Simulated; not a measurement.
# G0W0 on several functionals: LaBiS2O (P4/nmm), part 2 of 2

How much of the starting functional survives in the G0W0 gap of LaBiS2O (P4/nmm)?

G0W0 on several functionals, plane waves, PAW. Known limits of the many-body steps: not at the basis limit; f levels unsure; no spin-orbit coupling; coarse k mesh.

So far. Step 2 (G0W0 on LDA): The gap on the mesh goes from 0.82 eV to 1.23 eV, a correction of +0.41 eV. Between the two edge states, bare exchange in place of the xc potential would open the gap by 4.49 eV, and correlation takes back 4.09 eV.

In doubt: masses and optical values from hybrid runs of this build are listed as unsure (steps 3, 4), which bears on the screening that GW takes from such a start.

### 3. G0W0 on HSE06

One-shot GW remembers its start. Another functional's orbitals and levels show by how much.

This step: G0W0 on HSE06, plane waves, PAW.

The input, input.yaml:

```yaml
crystal:
  lattice:
    - [4.055497, 0.0, 0.0]
    - [0.0, 4.055497, 0.0]
    - [0.0, 0.0, 14.173265]
  atoms:
    - { symbol: La, position: [0.5, 0.0, 0.587742] }
    - { symbol: La, position: [0.0, 0.5, 0.412258] }
    - { symbol: Bi, position: [0.0, 0.5, 0.867775] }
    - { symbol: Bi, position: [0.5, 0.0, 0.132225] }
    - { symbol: S, position: [0.5, 0.0, 0.89002] }
    - { symbol: S, position: [0.0, 0.5, 0.10998] }
    - { symbol: S, position: [0.0, 0.5, 0.690201] }
    - { symbol: S, position: [0.5, 0.0, 0.309799] }
    - { symbol: O, position: [0.0, 0.0, 0.5] }
    - { symbol: O, position: [0.5, 0.5, 0.5] }
kpoints:
  mp_grid: { grid: [4, 4, 2] }
hamiltonian:
  xc: hse06
scf:
  occupations: { method: fixed }
gw:
  n_empty_bands: 1071
  ecut_chi: 160.0
  qp_bands: [v3, c3]
  qp_kpoints: band_edges
  screening: { model: contour_deformation }
```

Run with:

```
> dft run input.yaml --threads 3 --pin off --max-ram 92160MiB --backend cuda --events-out ev --progress --plain --runs-dir out --devices 1 --max-vram 13GiB
```

Numbers of over 12 decimals in the logs are rounded to 6 here.

What it wrote:

```text
GPUs: using 1 of 1 available (devices: 1).
[...]
davidson cushion auto → on  (no smearing: the cushion is to keep the highest requested band from converging to the state above it; pin scf.eigensolver.cushion to override)
[...]
GPU FFT provider: cuFFT
GPU libraries: cuBLAS 13.8.2, cuFFT 12.4.0, cuSOLVER 12.3.4
Crystal: 10 atoms, lattice volume = 233.108 Å³
Basis set: ecut = 420 eV, 4575 PW (Γ)
Bands: 54, of which v1, the nominal top of the filled ones, is band 44 counted from 1 (43 counted from 0)
Symmetry: 16 space group operations
[...]
k-points: 12 of 32
[...]
GPU buffer pool allocated for 86400 grid points (all kernels)
[...]
SCF iter   1: F=—  HF=-42048.953896 eV  |F-HF|=—  |Δ(HF+E_count)|=         —  Δρ=2.50e-3  dr2=3.90e-2  ethr=1.77e-3  ⟨swp⟩=9.6  Hψ=3324  notcnv=0
[...]
SCF iter   4: F=—  HF=-42048.961076 eV  |F-HF|=—  |Δ(HF+E_count)|=   1.28e-3  Δρ=6.52e-4  dr2=5.89e-4  ethr=5.18e-7  ⟨swp⟩=6.7  Hψ=3863  notcnv=0
eigensolver tolerance schedule calibrated: the retry pair's looser diagonalisation under-reported the residual by θ = 0.22 (0.15/decade); ethr = c·dr2/N_el runs at the constant in force after the calibration composes with the one it found (an armed cap, an earlier calibration), c = 4.4e-2
SCF iter   5: F=—  HF=-42048.961497 eV  |F-HF|=—  |Δ(HF+E_count)|=   4.21e-4  Δρ=2.81e-4  dr2=1.97e-4  ethr=2.93e-7  ⟨swp⟩=6.0  Hψ=2300  notcnv=0
SCF iter   6: F=-42048.961496 eV  HF=-42048.961500 eV  |F-HF|=4.39e-6  |Δ(HF+E_count)|=   3.30e-6  Δρ=8.91e-5  dr2=1.58e-5  ethr=9.80e-8  ⟨swp⟩=5.2  Hψ=1984  notcnv=0
[...]
Frozen-core exchange: fock
[...]
Internal energy: -42067.341164 eV  (E = F + TS)
E sigma→0 (E₀):  -42067.341164 eV
Fermi energy:    7.355129 eV
[...]
--- Band table (eV; the first three rows and the last of 12) ---
  k-point 0: bands = [... 40 lower, 6.6168, 6.6168, 6.9866, 6.9866, 11.8601, 11.8841, 11.9119, 12.6948, ... 1 higher]
  k-point 1: bands = [... 40 lower, 6.6382, 6.7538, 6.9720, 6.9720, 11.7029, 11.7290, 11.9295, 12.3864, ... 1 higher]
  k-point 2: bands = [... 40 lower, 6.4401, 6.4578, 6.7958, 6.8001, 10.4246, 10.8847, 10.9210, 11.1839, ... 1 higher]
  k-point 11: bands = [... 40 lower, 5.7197, 5.7197, 6.1393, 6.1393, 11.8260, 11.8260, 12.6227, 12.6227, ... 1 higher]
  guard bands above this table: 5 of the run's 54 bands. The solve was not asked for them (output.publish_guard_bands: true or output.eigenvalues: true publishes all)
[...]
0    42      6.6168   -18.0932     2.2441   -15.6264  0.7399     6.3926     6.3941  root
     0    43      6.9866   -19.9506     2.5543   -17.2854  0.7431     6.8754     6.8757  root
     0    44      6.9866   -19.9506     2.5543   -17.2854  0.7431     6.8754     6.8757  root
     0    45     11.8601    -9.5469    -3.9671   -13.5507  0.7693    11.8969    11.8968  root
     0    46     11.8841    -7.1715    -4.5238   -11.9425  0.7895    12.1329    12.1314  root
     0    47     11.9119    -7.6446    -4.0763   -11.6463  0.7800    11.8374    11.8372  root
     1    42      6.7538   -19.3218     1.9940   -17.2174  0.7482     6.6431     6.6434  root
     1    43      6.9720   -19.9809     2.5729   -17.2974  0.7431     6.8610     6.8613  root
[...]
7    44      6.7456   -17.9993     1.4972   -16.3317  0.7513     6.5745     6.5752  root
     7    45      9.5370   -10.2296    -3.4727   -13.6257  0.7731     9.4607     9.4605  root
     7    46      9.7454   -10.6488    -3.4700   -14.0523  0.7681     9.6791     9.6789  root
     7    47     11.6198    -8.9590    -3.9263   -12.8668  0.7742    11.6013    11.6013  root
[key lines of the parts left out:]
Free energy (F): -42067.341164 eV
```

Elapsed: 4.1 min, on 1 × NVIDIA H100 80GB HBM3 (shared by 6 runs) with 3 threads of AMD EPYC 7R13 (Zen 3), shared host; peak memory 5 GiB.

This step gave:

- bands summed: 1115
- RPA ε∞ on this mesh (eigenvalues): 5.443, 15.77, 15.77
- plane waves in the screening matrix: 1069
- q-points in the mesh: 32
- G0W0 gap on the mesh: 1.487 eV
- k of the valence top: 0, -0.5, 0
- k of the conduction bottom: 0, -0.5, 0
- starting gap on the mesh: 1.351 eV
- Z at the valence top: 0.7582
- Z at the conduction bottom: 0.7786
- least direct G0W0 gap on the computed points: 1.487 eV

Against the run with 4×4×2 mesh, 1071 empty bands, screening to 160 eV on LDA, the gap moves by +0.26 eV, while the start moved by +0.53 eV.

### 4. G0W0 on PBE0

This step: G0W0 on PBE0, plane waves, PAW.

Edit input.yaml of step 3 so:

```diff
@@ -19,3 +19,3 @@
 hamiltonian:
-  xc: hse06
+  xc: pbe0
 scf:
```

What it wrote:

```text
GPUs: using 1 of 1 available (devices: 1).
[...]
GPU FFT provider: cuFFT
GPU libraries: cuBLAS 13.8.2, cuFFT 12.4.0, cuSOLVER 12.3.4
Crystal: 10 atoms, lattice volume = 233.108 Å³
Basis set: ecut = 420 eV, 4575 PW (Γ)
Bands: 54, of which v1, the nominal top of the filled ones, is band 44 counted from 1 (43 counted from 0)
Symmetry: 16 space group operations
[...]
k-points: 12 of 32
[...]
1    42      6.4011   -19.3322     1.8780   -17.5786  0.7700     6.5252     6.5256  root
     1    43      6.5976   -19.9928     2.4384   -17.6871  0.7654     6.7300     6.7303  root
[...]
7    44      6.4072   -17.9811     1.3798   -16.6574  0.7739     6.4632     6.4633  root
     7    45      9.8481   -10.1786    -3.3958   -13.2780  0.7953     9.5529     9.5517  root
     7    46     10.0578   -10.5937    -3.3906   -13.6982  0.7916     9.7729     9.7717  root
     7    47     11.9698    -8.9122    -3.8139   -12.4711  0.7974    11.7158    11.7148  root
[key lines of the parts left out:]
Free energy (F): -42059.886286 eV
Fermi energy:    7.034355 eV
```

It took 4.4 min on 1 × NVIDIA H100 80GB HBM3 (shared by 6 runs) with 3 threads; peak memory 5 GiB; 5.7 min of CPU time.

This step gave:

| Quantity | Value |
| --- | --- |
| bands summed | 1115 |
| RPA ε∞ on this mesh (eigenvalues) | 4.958, 11.38, 11.38 |
| plane waves in the screening matrix | 1069 |
| G0W0 gap on the mesh | 1.666 eV |
| k of the valence top | 0, -0.5, 0 |
| k of the conduction bottom | 0, -0.5, 0 |
| starting gap on the mesh | 1.973 eV |
| least direct G0W0 gap on the computed points | 1.666 eV |

Against the run with 4×4×2 mesh, 1071 empty bands, screening to 160 eV on HSE06, the gap moves by +0.18 eV, while the start moved by +0.62 eV.

### 5. Side by side

All on the 4×4×2 mesh with 1071 empty bands and screening to 160 eV. Times are wall times on 1 × NVIDIA H100 80GB HBM3 (shared by 6 runs) with 3 threads of AMD EPYC 7R13 (Zen 3), shared host, good to a factor of about two.

```tsv
start	starting gap (eV)	shift (eV)	G0W0 gap (eV)	RPA ε∞ (harmonic mean)	Z (valence, conduction)	time
LDA	0.82	+0.41	1.23	15.14	0.72, 0.74	1.9 min
HSE06	1.35	+0.14	1.49	9.66	0.76, 0.78	4.1 min
PBE0	1.97	−0.31	1.67	7.95	0.78, 0.80	4.4 min
```

The parts of the quasiparticle energy at the two band edges (eV; QP = start + Σx + Σc − Vxc):

```tsv
run	edge	start	Σx	Σc	Vxc	Z	QP
LDA	valence top	7.42	-17.09	0.82	-16.04	0.72	7.19
LDA	conduction bottom	8.24	-10.39	-3.27	-13.84	0.74	8.42
HSE06	valence top	7.36	-17.22	0.80	-16.18	0.76	7.12
HSE06	conduction bottom	8.71	-9.69	-3.31	-12.90	0.78	8.61
PBE0	valence top	7.03	-17.25	0.73	-16.52	0.78	7.03
PBE0	conduction bottom	9.01	-9.62	-3.25	-12.55	0.80	8.69
```

For a hybrid start, Vxc holds its share of exact exchange.

### 6. Outcome

- G0W0@LDA: 1.23 eV (start 0.82 eV)
- G0W0@HSE06: 1.49 eV (start 1.35 eV)
- G0W0@PBE0: 1.67 eV (start 1.97 eV)
- known limits: not at the basis limit; f levels unsure; no spin-orbit coupling; coarse k mesh

**Reading.** The starting gaps span 1.15 eV and the G0W0 gaps 0.44 eV. Between LDA and PBE0, 0.44 eV of the 1.15 eV survives, 38 %. PBE0 screens less than LDA (ε∞ 7.95 against 15.14). Of the 0.44 eV by which its G0W0 gap is higher, the correlation part gives +0.11 eV, and exchange with the one-particle terms, which follow the orbitals, +0.33 eV. On PBE0 the correction is negative: that start lies above its own G0W0 value. The smallest correction, +0.14 eV, is on HSE06, the start nearest to reproducing itself. Bands and cutoff are finite, so the gap is not at the basis limit. The miss can reach some tenths of an eV and take either sign; the mesh is an error of its own. The 4×4×2 mesh is coarse for this cell (its supercell is 16 Å along the shortest edge). The RPA ε∞ on it, from the LDA start, is 7.62 and 29.94; such meshes misread the long-range screening, most where the gap is narrow. The program warns that the mesh is coarse for exact exchange, which bears on the hybrid start's gap. Where an edge is built on 6p states of lead, bismuth or thallium, scalar-relativistic gaps usually stand too wide, by a few tenths to over one eV. Empty 4f levels lie among the conduction bands. Their place in the start is unsure; it enters the screening, and the edge itself where they lie low. The many-body steps are scalar-relativistic: spin-orbit coupling is not in them.

[Paths, hosts, dates, memory and timing lines, banners, echoed tables and standing remarks are left out of the program output.]

[Logs are printed without paths, hosts, clocks, repeated set-up lines and the standing remarks that a program may print on its own settings, such as how far it seeks lower states.]

[Runs of the session that timed out or met a known fault of the program may be left out.]

[Cells called generated may have been cut or substituted from an entry of the Crystallography Open Database or the Materials Project.]

[Hosts, paths, dates, database ids (printed as entryN), source tags and the programs' standing remarks are cut or masked in the printed files.]
